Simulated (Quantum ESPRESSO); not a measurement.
# HfS2: optical spectrum from first principles, part 2 of 3

Aim: the dielectric function of HfS2, and the optical constants that follow from it.

Quantum ESPRESSO 7.5; DFT, PBE, plane waves with norm-conserving potentials (PseudoDojo), scalar-relativistic, independent-particle optical response without local fields and without the non-local commutator.

So far. Step 2 (Ground state): There is a gap, 1.26 eV on this mesh (points off the mesh can give less), so no carriers' term is needed.

### 3. Ground state with the final occupations

Level of this step: DFT, PBE, plane waves with norm-conserving potentials (PseudoDojo), scalar-relativistic, ground state (Quantum ESPRESSO).

The ground state once more, with the occupations that the first run showed to fit.

Contents of scf.in:

```
&control
  calculation = 'scf'
  prefix = 'x'
  outdir = './tmp'
  pseudo_dir = './'
  verbosity = 'high'
/
&system
  ibrav = 0
  nat = 3
  ntyp = 2
  ecutwfc = 70
  occupations = 'fixed'
/
&electrons
  conv_thr = 1e-09
  electron_maxstep = 100
/
ATOMIC_SPECIES
  Hf 1.0 Hf.upf
  S 1.0 S.upf
CELL_PARAMETERS angstrom
  3.639664179986 0.000000000000 0.000000000000
  -1.819832089993 3.152041641112 0.000000000000
  0.000000000000 0.000000000000 6.055562470000
ATOMIC_POSITIONS crystal
  Hf 0.000000000000 0.000000000000 0.000000000000
  S 0.333333333333 0.666666666667 0.236047950000
  S 0.666666666667 0.333333333333 0.763952050000
K_POINTS automatic
  7 7 4 0 0 0
```

Started as:

```console
mpirun -n 4 pw.x -nk 4 -in scf.in
```

The log of the run:

```text
[banner, memory and clock lines left out]

     using ibrav=0 with symmetry is DISCOURAGED, use correct ibrav instead

     G-vector sticks info

     bravais-lattice index     =            0
     lattice parameter (alat)  =       6.8780  a.u.
     unit-cell volume          =     468.8181 (a.u.)^3
     number of atoms/cell      =            3
     number of atomic types    =            2
     number of electrons       =        24.00
     number of Kohn-Sham states=           12
     kinetic-energy cutoff     =      70.0000  Ry
     charge density cutoff     =     280.0000  Ry
     scf convergence threshold =      1.0E-09
     mixing beta               =       0.7000
     number of iterations used =            8  plain     mixing
     Exchange-correlation= PBE
                           (   1   4   3   4   0   0   0)

     celldm(1)=   6.877968  celldm(2)=   0.000000  celldm(3)=   0.000000
     celldm(4)=   0.000000  celldm(5)=   0.000000  celldm(6)=   0.000000

     crystal axes: (cart. coord. in units of alat)
               a(1) = (   1.000000   0.000000   0.000000 )
               a(2) = (  -0.500000   0.866025   0.000000 )
               a(3) = (   0.000000   0.000000   1.663770 )

     reciprocal axes: (cart. coord. in units 2 pi/alat)
               b(1) = (  1.000000  0.577350 -0.000000 )
               b(2) = (  0.000000  1.154701  0.000000 )
               b(3) = (  0.000000 -0.000000  0.601045 )

     ./Hf.upf
     Pseudo is Norm-conserving + core correction, Zval = 12.0
     Generated using ONCVPSP code by D. R. Hamann
     Using radial grid of 1656 points,  8 beta functions with:
                l(1) =   0
                l(2) =   0
                l(3) =   1
                l(4) =   1
                l(5) =   2
                l(6) =   2
                l(7) =   3
                l(8) =   3

     ./S.upf
     Pseudo is Norm-conserving + core correction, Zval =  6.0
     Generated using ONCVPSP code by D. R. Hamann
     Using radial grid of 1146 points,  6 beta functions with:
                l(1) =   0
                l(2) =   0
                l(3) =   1
                l(4) =   1
                l(5) =   2
                l(6) =   2

     atomic species   valence    mass     pseudopotential
     Hf               12.00     1.00000     Hf( 1.00)
     S                 6.00     1.00000     S ( 1.00)

     12 Sym. Ops., with inversion, found

                                    s                        frac. trans.

     [... symmetry matrices left out ...]
   Cartesian axes

     site n.     atom                  positions (alat units)
         1        Hf     tau(   1) = (   0.0000000   0.0000000   0.0000000  )
         2        S      tau(   2) = (  -0.0000000   0.5773503   0.3927294  )
         3        S      tau(   3) = (   0.5000000   0.2886751   1.2710402  )

   Crystallographic axes

     site n.     atom                  positions (cryst. coord.)
         1        Hf     tau(   1) = (  0.0000000  0.0000000  0.0000000  )
         2        S      tau(   2) = (  0.3333333  0.6666667  0.2360479  )
         3        S      tau(   3) = (  0.6666667  0.3333333  0.7639520  )

     number of k points=    28
                       cart. coord. in units 2pi/alat
        k(    1) = (   0.0000000   0.0000000   0.0000000), wk =   0.0102041
        k(    2) = (   0.0000000   0.0000000   0.1502612), wk =   0.0204082
        k(    3) = (   0.0000000   0.0000000  -0.3005224), wk =   0.0102041
        k(    4) = (   0.0000000   0.1649572   0.0000000), wk =   0.0612245
        k(    5) = (   0.0000000   0.1649572   0.1502612), wk =   0.0612245
        k(    6) = (   0.0000000   0.1649572  -0.3005224), wk =   0.0612245
        k(    7) = (   0.0000000   0.3299144   0.0000000), wk =   0.0612245
        k(    8) = (   0.0000000   0.3299144   0.1502612), wk =   0.0612245
        k(    9) = (   0.0000000   0.3299144  -0.3005224), wk =   0.0612245
        k(   10) = (   0.0000000   0.4948717   0.0000000), wk =   0.0612245
        k(   11) = (   0.0000000   0.4948717   0.1502612), wk =   0.0612245
        k(   12) = (   0.0000000   0.4948717  -0.3005224), wk =   0.0612245
        k(   13) = (   0.1428571   0.2474358   0.0000000), wk =   0.0612245
        k(   14) = (   0.1428571   0.2474358   0.1502612), wk =   0.1224490
        k(   15) = (   0.1428571   0.2474358  -0.3005224), wk =   0.0612245
        k(   16) = (   0.1428571   0.4123930   0.0000000), wk =   0.1224490
[...]
cryst. coord.
[...]
k(   21) = (   0.1428571   0.4285714  -0.5000000), wk =   0.0612245
        k(   22) = (   0.2857143   0.2857143   0.0000000), wk =   0.0612245
        k(   23) = (   0.2857143   0.2857143   0.2500000), wk =   0.1224490
        k(   24) = (   0.2857143   0.2857143  -0.5000000), wk =   0.0612245
        k(   25) = (   0.0000000   0.1428571  -0.2500000), wk =   0.0612245
        k(   26) = (   0.0000000   0.2857143  -0.2500000), wk =   0.0612245
        k(   27) = (   0.0000000   0.4285714  -0.2500000), wk =   0.0612245
        k(   28) = (  -0.1428571   0.4285714  -0.2500000), wk =   0.1224490

     Dense  grid:    37153 G-vectors     FFT dimensions: (  40,  40,  64)

     Initial potential from superposition of free atoms

     starting charge      23.9981, renormalised to      24.0000
     Starting wfcs are   18 randomized atomic wfcs

     Self-consistent Calculation

     iteration #  1     ecut=    70.00 Ry     beta= 0.70
     Davidson diagonalization with overlap

            61 MiB given to the printing process from OS
            34 MiB allocation reported by mallinfo(arena+hblkhd)
------------------
     ethr =  1.00E-02,  avg # of iterations =  2.0

     Threshold (ethr) on eigenvalues was too large:
     Diagonalizing with lowered threshold

     Davidson diagonalization with overlap

            65 MiB given to the printing process from OS
            34 MiB allocation reported by mallinfo(arena+hblkhd)
------------------
     ethr =  9.92E-04,  avg # of iterations =  1.6

     total energy              =    -157.22573440 Ry
     estimated scf accuracy    <       0.22913449 Ry

     iteration #  2     ecut=    70.00 Ry     beta= 0.70
     Davidson diagonalization with overlap

            76 MiB given to the printing process from OS
            48 MiB allocation reported by mallinfo(arena+hblkhd)
------------------
     ethr =  9.55E-04,  avg # of iterations =  5.0

     total energy              =    -157.25415759 Ry
     estimated scf accuracy    <       0.28841050 Ry

     iteration #  3     ecut=    70.00 Ry     beta= 0.70
     Davidson diagonalization with overlap

            78 MiB given to the printing process from OS
            49 MiB allocation reported by mallinfo(arena+hblkhd)
------------------
     ethr =  9.55E-04,  avg # of iterations =  3.7

     total energy              =    -157.31612752 Ry
     estimated scf accuracy    <       0.00684131 Ry

     iteration #  4     ecut=    70.00 Ry     beta= 0.70
     Davidson diagonalization with overlap

            79 MiB given to the printing process from OS
            50 MiB allocation reported by mallinfo(arena+hblkhd)
------------------
     ethr =  2.85E-05,  avg # of iterations =  4.9

     total energy              =    -157.31968827 Ry
     estimated scf accuracy    <       0.00394422 Ry

     iteration #  5     ecut=    70.00 Ry     beta= 0.70
     Davidson diagonalization with overlap

            81 MiB given to the printing process from OS
            51 MiB allocation reported by mallinfo(arena+hblkhd)
------------------
     ethr =  1.64E-05,  avg # of iterations =  3.8

     total energy              =    -157.32073723 Ry
     estimated scf accuracy    <       0.00019456 Ry

     iteration #  6     ecut=    70.00 Ry     beta= 0.70
     Davidson diagonalization with overlap

            81 MiB given to the printing process from OS
            52 MiB allocation reported by mallinfo(arena+hblkhd)
------------------
     ethr =  8.11E-07,  avg # of iterations =  4.0

     total energy              =    -157.32076313 Ry
     estimated scf accuracy    <       0.00006580 Ry

     iteration #  7     ecut=    70.00 Ry     beta= 0.70
     Davidson diagonalization with overlap

            83 MiB given to the printing process from OS
            53 MiB allocation reported by mallinfo(arena+hblkhd)
------------------
     ethr =  2.74E-07,  avg # of iterations =  3.8

     total energy              =    -157.32077928 Ry
     estimated scf accuracy    <       0.00000009 Ry

     iteration #  8     ecut=    70.00 Ry     beta= 0.70
     Davidson diagonalization with overlap

            84 MiB given to the printing process from OS
            55 MiB allocation reported by mallinfo(arena+hblkhd)
------------------
     ethr =  3.87E-10,  avg # of iterations =  9.0

     total energy              =    -157.32078049 Ry
     estimated scf accuracy    <       0.00000310 Ry

     iteration #  9     ecut=    70.00 Ry     beta= 0.70
     Davidson diagonalization with overlap

            85 MiB given to the printing process from OS
            56 MiB allocation reported by mallinfo(arena+hblkhd)
------------------
     ethr =  3.87E-10,  avg # of iterations =  6.4

     total energy              =    -157.32078075 Ry
     estimated scf accuracy    <       0.00000015 Ry

     iteration # 10     ecut=    70.00 Ry     beta= 0.70
     Davidson diagonalization with overlap

            86 MiB given to the printing process from OS
            57 MiB allocation reported by mallinfo(arena+hblkhd)
------------------
     ethr =  3.87E-10,  avg # of iterations =  4.2

     total energy              =    -157.32078080 Ry
     estimated scf accuracy    <          4.1E-09 Ry

     iteration # 11     ecut=    70.00 Ry     beta= 0.70
     Davidson diagonalization with overlap

            86 MiB given to the printing process from OS
            57 MiB allocation reported by mallinfo(arena+hblkhd)
------------------
     ethr =  1.70E-11,  avg # of iterations =  4.8

     total energy              =    -157.32078079 Ry
     estimated scf accuracy    <          9.1E-09 Ry

     iteration # 12     ecut=    70.00 Ry     beta= 0.70
     Davidson diagonalization with overlap

            86 MiB given to the printing process from OS
            57 MiB allocation reported by mallinfo(arena+hblkhd)
------------------
     ethr =  1.70E-11,  avg # of iterations =  3.9

     End of self-consistent calculation

          k = 0.0000 0.0000 0.0000 (  4597 PWs)   bands (ev):

   -55.2794 -23.9251 -23.8154 -23.8154  -6.2703  -4.6163   2.1841   3.9702
     3.9702   6.6558   6.6789   6.6789

     occupation numbers
     1.0000   1.0000   1.0000   1.0000   1.0000   1.0000   1.0000   1.0000
     1.0000   1.0000   1.0000   1.0000

          k = 0.0000 0.0000 0.1503 (  4602 PWs)   bands (ev):

   -55.2794 -23.9252 -23.8154 -23.8154  -6.1975  -4.7479   2.5559   3.9829
     3.9829   5.9178   6.6344   6.6344

     occupation numbers
     1.0000   1.0000   1.0000   1.0000   1.0000   1.0000   1.0000   1.0000
     1.0000   1.0000   1.0000   1.0000

          k = 0.0000 0.0000-0.3005 (  4614 PWs)   bands (ev):

   -55.2794 -23.9252 -23.8154 -23.8154  -6.1114  -4.8901   3.0778   3.9960
     3.9960   5.1266   6.5905   6.5905

     occupation numbers
     1.0000   1.0000   1.0000   1.0000   1.0000   1.0000   1.0000   1.0000
     1.0000   1.0000   1.0000   1.0000

          k = 0.0000 0.1650 0.0000 (  4618 PWs)   bands (ev):

   -55.2783 -23.9181 -23.8517 -23.8235  -6.0395  -4.6538   2.4609   3.7175
     4.0898   5.4377   6.1962   6.7051

     occupation numbers
     1.0000   1.0000   1.0000   1.0000   1.0000   1.0000   1.0000   1.0000
     1.0000   1.0000   1.0000   1.0000

     [... further k points left out ...]

     highest occupied level (ev):     6.7051

!    total energy              =    -157.32078080 Ry
     estimated scf accuracy    <          3.3E-11 Ry

     The total energy is the sum of the following terms:
     one-electron contribution =     -59.99828416 Ry
     hartree contribution      =      37.04931919 Ry
     xc contribution           =     -41.25507535 Ry
     ewald contribution        =     -93.11674047 Ry

     convergence has been achieved in  12 iterations

     XML data file, charge density, pseudopotentials, collected wavefunctions

                                        0.00s GPU  (     504 calls)
```

Run time: 9.5 s. Hardware: 4 MPI ranks of Arm Neoverse V2, shared host; peak memory 0.09 GiB; 38 s of CPU time.

### 4. Bands on the whole mesh, 10×10×5

At the fixed density, many empty bands are solved on the mesh of the response, since the spectrum sums over them.

This step: DFT, PBE, plane waves with norm-conserving potentials (PseudoDojo), scalar-relativistic, bands at fixed density (Quantum ESPRESSO 7.5).

nscf.in, as its differences from scf.in of step 3:

```diff
@@ -1,3 +1,3 @@
 &control
-  calculation = 'scf'
+  calculation = 'nscf'
   prefix = 'x'
@@ -5,3 +5,2 @@
   pseudo_dir = './'
-  verbosity = 'high'
 /
@@ -13,2 +12,5 @@
   occupations = 'fixed'
+  nbnd = 39
+  nosym = .true.
+  noinv = .true.
 /
@@ -17,2 +19,3 @@
   electron_maxstep = 100
+  diago_full_acc = .true.
 /
@@ -30,2 +33,2 @@
 K_POINTS automatic
-  7 7 4 0 0 0
+  10 10 5 0 0 0
```

Started as:

```console
mpirun -n 4 pw.x -nk 4 -in nscf.in
```

The log of the run:

```text
[banner, memory and clock lines left out]

     Atomic positions and unit cell read from directory:

     G-vector sticks info

     bravais-lattice index     =            0
     lattice parameter (alat)  =       6.8780  a.u.
     unit-cell volume          =     468.8181 (a.u.)^3
     number of atoms/cell      =            3
     number of atomic types    =            2
     number of electrons       =        24.00
     number of Kohn-Sham states=           39
     kinetic-energy cutoff     =      70.0000  Ry
     charge density cutoff     =     280.0000  Ry
     Exchange-correlation= PBE
                           (   1   4   3   4   0   0   0)

     celldm(1)=   6.877968  celldm(2)=   0.000000  celldm(3)=   0.000000
     celldm(4)=   0.000000  celldm(5)=   0.000000  celldm(6)=   0.000000

     crystal axes: (cart. coord. in units of alat)
               a(1) = (   1.000000   0.000000   0.000000 )
               a(2) = (  -0.500000   0.866025   0.000000 )
               a(3) = (   0.000000   0.000000   1.663770 )

     reciprocal axes: (cart. coord. in units 2 pi/alat)
               b(1) = (  1.000000  0.577350 -0.000000 )
               b(2) = (  0.000000  1.154701  0.000000 )
               b(3) = (  0.000000 -0.000000  0.601045 )

     ./Hf.upf
     Pseudo is Norm-conserving + core correction, Zval = 12.0
     Generated using ONCVPSP code by D. R. Hamann
     Using radial grid of 1656 points,  8 beta functions with:
                l(1) =   0
                l(2) =   0
                l(3) =   1
                l(4) =   1
                l(5) =   2
                l(6) =   2
                l(7) =   3
                l(8) =   3

     ./S.upf
     Pseudo is Norm-conserving + core correction, Zval =  6.0
     Generated using ONCVPSP code by D. R. Hamann
     Using radial grid of 1146 points,  6 beta functions with:
                l(1) =   0
                l(2) =   0
                l(3) =   1
                l(4) =   1
                l(5) =   2
                l(6) =   2

     atomic species   valence    mass     pseudopotential
     Hf               12.00     1.00000     Hf( 1.00)
     S                 6.00     1.00000     S ( 1.00)

     No symmetry found

   Cartesian axes

     site n.     atom                  positions (alat units)
         1        Hf     tau(   1) = (   0.0000000   0.0000000   0.0000000  )
         2        S      tau(   2) = (  -0.0000000   0.5773503   0.3927294  )
         3        S      tau(   3) = (   0.5000000   0.2886751   1.2710402  )

     number of k points=   500

     Number of k-points >= 100: set verbosity='high' to print them.

     Dense  grid:    37153 G-vectors     FFT dimensions: (  40,  40,  64)

     The potential is recalculated from file :

     Starting wfcs are   18 randomized atomic wfcs +   21 random wfcs

     Band Structure Calculation
     Davidson diagonalization with overlap

     ethr =  4.17E-12,  avg # of iterations = 52.3

     End of band structure calculation

     Number of k-points >= 100: set verbosity='high' to print the bands.

     highest occupied, lowest unoccupied level (ev):     6.7131    7.9420

     XML data file, pseudopotentials, collected wavefunctions

                                        0.00s GPU  (    7031 calls)

[... left out ...]
ulation
     Davidson diagonalization with overlap

     ethr =  4.17E-12,  avg # of iterations = 52.3

     End of band structure calculation

     Number of k-points >= 100: set verbosity='high' to print the bands.

     highest occupied, lowest unoccupied level (ev):     6.7131    7.9420

     XML data file, pseudopotentials, collected wavefunctions

                                        0.00s GPU  (    7031 calls)
```

It took 5.1 min on 4 MPI ranks; peak memory 0.07 GiB; 21 min of CPU time.

(Part 2 of 3 ends here.)

[Machine, clock, banner and «Message from routine» lines are left out of the logs.]

[Logs are printed without paths, hosts, clocks, repeated set-up lines and the standing remarks that a program may print on its own settings, such as how far it seeks lower states.]

[Hosts, paths, dates, database ids (printed as entryN), source tags and the programs' standing remarks are cut or masked in the printed files.]
